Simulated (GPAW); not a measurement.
## Optical response of BaF2 (Frankdicksonite)

Wanted: where BaF2 (Frankdicksonite) starts to absorb, how strongly, and its refractive index.

Method: DFT, PBE, plane-wave PAW (GPAW data sets), scalar-relativistic, RPA, optical limit, in GPAW 26.7.0.

## 1. The starting structure

Symmetry: Fm-3m, No. 225, cubic system. The conventional cell has a = 6.200 Å, b = 6.200 Å, c = 6.200 Å, α = 90.00°, β = 90.00°, γ = 90.00°. Nearest to Ba lie 8 F at 2.68 Å. Nearest to F lie 4 Ba at 2.68 Å. Farther neighbours and most contacts between anions are not listed.

As a file:

```
Ba F
1.0
     0.00000    3.10005    3.10005
     3.10005    0.00000    3.10005
     3.10005    3.10005    0.00000
Ba F
1 2
Direct
  0.00000 0.00000 0.00000
  0.75000 0.75000 0.75000
  0.25000 0.25000 0.25000
```

## 2. Dielectric function, RPA

Local fields let the induced charge screen the field inside the cell, which as a rule lowers ε, most along directions where the density is uneven.

Input file df.py:

```python
from gpaw.response.df import DielectricFunction

df = DielectricFunction('full.gpw', frequencies={'type': 'nonlinear', 'domega0': 0.03, 'omega2': 8},
                        ecut=50,
                        eta=0.15,
                        nbands=41,
                        txt='df.txt')
for direction in ['x']:
    df.get_dielectric_function(xc='RPA', direction=direction, filename=f'df_{direction}.csv')
```

Started as:

```
$ OMP_NUM_THREADS=1 python df.py
```

Output:

```text
Using integrator: PointIntegrator
NonLinearFrequencyDescriptor(from 0.000 to 59.990 eV, 488 points)
Nonperiodic BCs:  [False False False]
Using integrator: PointIntegrator
NonLinearFrequencyDescriptor(from 0.000 to 59.990 eV, 488 points)
Nonperiodic BCs:  [False False False]

Calculating chi0 body with:
    Ground state adapter containing:
    Number of spins: 1
    Number of kpoints: 512
    Number of irreducible kpoints: 29
    Number of completely occupied states: 12
    Number of partially occupied states: 12

    Linear response parametrization:
    q_c: [0.0, 0.0, 0.0]
    Number of frequency points: 488
    Planewave cutoff: 50.0
    Number of bands: 41
    Number of planewaves: 59
    Broadening (eta): 0.15

Integrating chi0 body.

Symmetries of q_c:
    Direct symmetries (Uq -> q): 48
    Indirect symmetries (TUq -> q): 0
In total 48 allowed symmetries.

29 groups of equivalent kpoints. 94.3359375% reduction.

Integral kind: spectral function

Calculating chi0 optical extensions with:
    Ground state adapter containing:
    Number of spins: 1
    Number of kpoints: 512
    Number of irreducible kpoints: 29
    Number of completely occupied states: 12
    Number of partially occupied states: 12

    Linear response parametrization:
    Number of frequency points: 488
    Planewave cutoff: 50.0
    Number of bands: 41
    Number of planewaves: 59
    Broadening (eta): 0.15
Integrating chi0 head and wings.

Symmetries of q_c:
    Direct symmetries (Uq -> q): 48
    Indirect symmetries (TUq -> q): 0
In total 48 allowed symmetries.

29 groups of equivalent kpoints. 94.3359375% reduction.

Integral kind: spectral function wings
```

The job ended after 8.2 s (1 thread of Intel Xeon Platinum 8488C (Sapphire Rapids), shared host; peak memory 0.3 GiB).

Numbers from this step:

```
electronic dielectric constant ε∞, mean over x, y and z (by symmetry where fewer were run) : 2.242
main peak of Im epsilon, first axis                                                        : 9.799 eV
```

Some rows of df_x.csv (energy; Re and Im without local fields; Re and Im with them):

```text
0.000000, 2.462075, 0.000000, 2.241927, 0.000000
0.429336, 2.463874, 0.001260, 2.243463, 0.001076
0.878195, 2.469642, 0.002606, 2.248391, 0.002227
1.347938, 2.480079, 0.004080, 2.257311, 0.003488
1.840057, 2.496134, 0.005741, 2.271046, 0.004914
2.356191, 2.519123, 0.007675, 2.290741, 0.006580
2.898142, 2.550930, 0.010015, 2.318040, 0.008605
3.467895, 2.594346, 0.012979, 2.355399, 0.011185
4.067647, 2.653735, 0.016955, 2.406673, 0.014667
4.699832, 2.736428, 0.022712, 2.478389, 0.019749
5.367152, 2.856190, 0.032075, 2.582887, 0.028088
6.072622, 3.044601, 0.051136, 2.748730, 0.045266
6.819608, 3.402552, 0.151753, 3.067868, 0.138136
7.611886, 3.802360, 0.529098, 3.412890, 0.481887
8.453705, 3.945045, 1.138995, 3.513137, 1.025701
9.349861, 4.609674, 2.868716, 4.176513, 2.696337
10.305790, 1.838385, 3.332963, 1.574288, 2.936800
11.327680, 1.273209, 1.733104, 1.029158, 1.568593
12.422601, 0.529963, 1.417306, 0.249276, 1.395644
13.598673, 1.613137, 0.401067, 1.095237, 0.362440
```

The Im ε, E ∥ x has structure finer than the step of the table below, so its rows give means over 0.5 eV, whole bins alone (the curve runs from 0 to 14.0 eV). Peaks (eV: height): 9.82: 3.79, 11.94: 2.38.

Values under the direct gap are tails of Lorentzian lines. The Im ε, E ∥ x by photon energy; means over each step:

photon energy (eV), Im ε, E ∥ x and a bar:
```
      0.5       0.00 
      1.0       0.00 
      1.5       0.00 
      2.0       0.01 
      2.5       0.01 
      3.0       0.01 
      3.5       0.01 
      4.0       0.01 
      4.5       0.02 
      5.0       0.02 
      5.5       0.03 
      6.0       0.04 
      6.5       0.08 #
      7.0       0.23 ##
      7.5       0.46 ####
      8.0       0.82 #######
      8.5       1.03 #########
      9.0       1.61 ##############
      9.5       3.05 ###########################
     10.0       3.35 ##############################
     10.5       2.93 ##########################
     11.0       2.01 ##################
     11.5       1.73 ###############
     12.0       2.16 ###################
     12.5       1.30 ############
     13.0       0.65 ######
     13.5       0.41 ####
```

Re ε, E ∥ x against photon energy:

photon energy (eV), Re ε, E ∥ x and a bar:
```
      0.0       2.24 #################
      0.5       2.24 #################
      1.0       2.25 #################
      1.5       2.26 #################
      2.0       2.28 #################
      2.5       2.30 #################
      3.0       2.32 ##################
      3.5       2.36 ##################
      4.0       2.40 ##################
      4.5       2.45 ###################
      5.0       2.52 ###################
      5.5       2.61 ####################
      6.0       2.73 #####################
      6.5       2.90 #######################
      7.0       3.18 #########################
      7.5       3.31 ##########################
      8.0       3.39 ###########################
      8.5       3.52 ############################
      9.0       3.79 ##############################
      9.5       3.62 #############################
     10.0       1.84 ##############
     10.5       1.36 #########
     11.0       0.69 ####
     11.5       1.30 #########
     12.0       0.56 ###
     12.5       0.24 
     13.0       0.49 ##
     13.5       0.97 ######
```

The Im ε, E ∥ x has structure finer than the step of the table below, so its rows give means over 0.25 eV, whole bins alone (the curve runs from 0 to 14.0 eV). Peaks (eV: height): without local fields 9.820: 4.19, 11.866: 2.59; with local fields 9.820: 3.79, 11.944: 2.38.

Values under the direct gap are tails of Lorentzian lines. The Im ε, E ∥ x by photon energy; means over each step:

```csv
photon energy (eV),without local fields,with local fields
0.25,7.3e-4,6.3e-4
0.50,0.00147,0.00126
0.75,0.00222,0.00189
1.00,0.00298,0.00255
1.25,0.00377,0.00322
1.50,0.00458,0.00392
1.75,0.00543,0.00464
2.00,0.00632,0.00541
2.25,0.00726,0.00622
2.50,0.00826,0.00709
2.75,0.00934,0.00802
3.00,0.0105,0.00903
3.25,0.0118,0.0101
3.50,0.0132,0.0114
3.75,0.0147,0.0127
4.00,0.0165,0.0142
4.25,0.0184,0.0160
4.50,0.0207,0.0180
4.75,0.0233,0.0203
5.00,0.0264,0.0230
5.25,0.0301,0.0263
5.50,0.0347,0.0304
5.75,0.0406,0.0357
6.00,0.0484,0.0428
6.25,0.0601,0.0534
6.50,0.0805,0.0721
6.75,0.130,0.118
7.00,0.224,0.205
7.25,0.436,0.402
7.50,0.461,0.422
7.75,0.705,0.639
8.00,0.917,0.836
8.25,1.01,0.916
8.50,1.14,1.02
8.75,1.44,1.24
9.00,1.80,1.61
9.25,2.33,2.16
9.50,3.31,3.09
9.75,4.04,3.65
10.00,3.65,3.30
10.25,3.38,3.00
10.50,3.34,2.99
10.75,2.83,2.60
11.00,2.17,1.98
11.25,1.81,1.64
11.50,1.85,1.64
11.75,2.42,2.16
12.00,2.37,2.26
12.25,1.70,1.68
12.50,1.32,1.30
12.75,0.987,0.959
13.00,0.643,0.611
13.25,0.544,0.513
13.50,0.427,0.390
13.75,0.469,0.428
```

The loss function −Im 1/ε at q → 0, E ∥ x has structure finer than the step of the table below, so its rows give means over 0.5 eV, whole bins alone (the curve runs from 0 to 14.0 eV). Peaks (eV: height): 11.18: 0.476, 12.92: 1.15.

Values under the direct gap are tails of Lorentzian lines. Loss function −Im 1/ε at q → 0, E ∥ x against energy loss; means over each step:

```csv
energy loss (eV),"loss function −Im 1/ε at q → 0, E ∥ x"
0.5,2.5e-4
1.0,5.0e-4
1.5,7.7e-4
2.0,0.00104
2.5,0.00134
3.0,0.00167
3.5,0.00204
4.0,0.00247
4.5,0.00298
5.0,0.00363
5.5,0.00448
6.0,0.00579
6.5,0.00882
7.0,0.0220
7.5,0.0407
8.0,0.0653
8.5,0.0740
9.0,0.0897
9.5,0.132
10.0,0.225
10.5,0.290
11.0,0.441
11.5,0.384
12.0,0.430
12.5,0.757
13.0,0.919
13.5,0.387
```

The refractive index n and extinction k by photon energy:

```csv
photon energy (eV),n,k
0.0,1.50,0
0.5,1.50,4.2e-4
1.0,1.50,8.5e-4
1.5,1.50,0.00130
2.0,1.51,0.00179
2.5,1.52,0.00234
3.0,1.52,0.00296
3.5,1.54,0.00370
4.0,1.55,0.00459
4.5,1.57,0.00572
5.0,1.59,0.00724
5.5,1.62,0.00941
6.0,1.65,0.0129
6.5,1.70,0.0208
7.0,1.78,0.0539
7.5,1.82,0.109
8.0,1.86,0.227
8.5,1.90,0.273
9.0,1.99,0.406
9.5,2.05,0.755
10.0,1.67,0.971
10.5,1.53,0.987
11.0,1.18,0.834
11.5,1.30,0.621
12.0,1.21,0.951
12.5,0.886,0.736
13.0,0.788,0.364
13.5,1.00,0.189
```

From ε follow the optical constants at some laser and lamp lines:

```csv
wavelength (nm),n,k,R (%),1/α
1550,1.50,0.001,4.0,183 µm
1064,1.50,0.001,4.0,85 µm
800,1.50,0.001,4.1,47 µm
450,1.52,0.003,4.3,14 µm
405,1.53,0.003,4.3,11 µm
308,1.55,0.005,4.7,5.3 µm
193,1.69,0.019,6.7,811 nm
```

Below the direct gap, k and the depth come from the tails of the Lorentzian lines, not from transitions.

## 3. What came out

```
electronic dielectric constant ε∞, mean over x, y and z (by symmetry where fewer were run) (RPA) : 2.24
main peak of Im epsilon, first axis                                                              : 9.80 eV
```

**Reading.** At this level (PBE, RPA) BaF2 has ε∞ = 2.24 and n = 1.50 at 1550 nm, and Im ε peaks at 9.8 eV. Local fields change the static value along x from 2.46 to 2.24 (-9 %). Distinct maxima of Im ε, read by a parabola through the highest points, lie at 9.80 eV (3.8) and 11.91 eV (2.4). Excitons and phonon-assisted transitions are missing; PBE gaps are as a rule too small, which pulls the onset down and ε∞ up. Spin-orbit coupling is left out although heavy atoms are present. The sum runs over mesh points, so small or evenly spaced maxima can still be ripples of the mesh. In this version of GPAW the matrix elements of the optical limit are incomplete, which can lower ε − 1 by up to a tenth where first-row anions or d states rule, and shift it by more in d metals.

[Machine, clock and banner lines and Python warnings are left out of the logs.]

[Logs are printed without paths, hosts, clocks, repeated set-up lines and the standing remarks that a program may print on its own settings, such as how far it seeks lower states.]

[Hosts, paths, dates, database ids (printed as entryN), source tags and the programs' standing remarks are cut or masked in the printed files.]
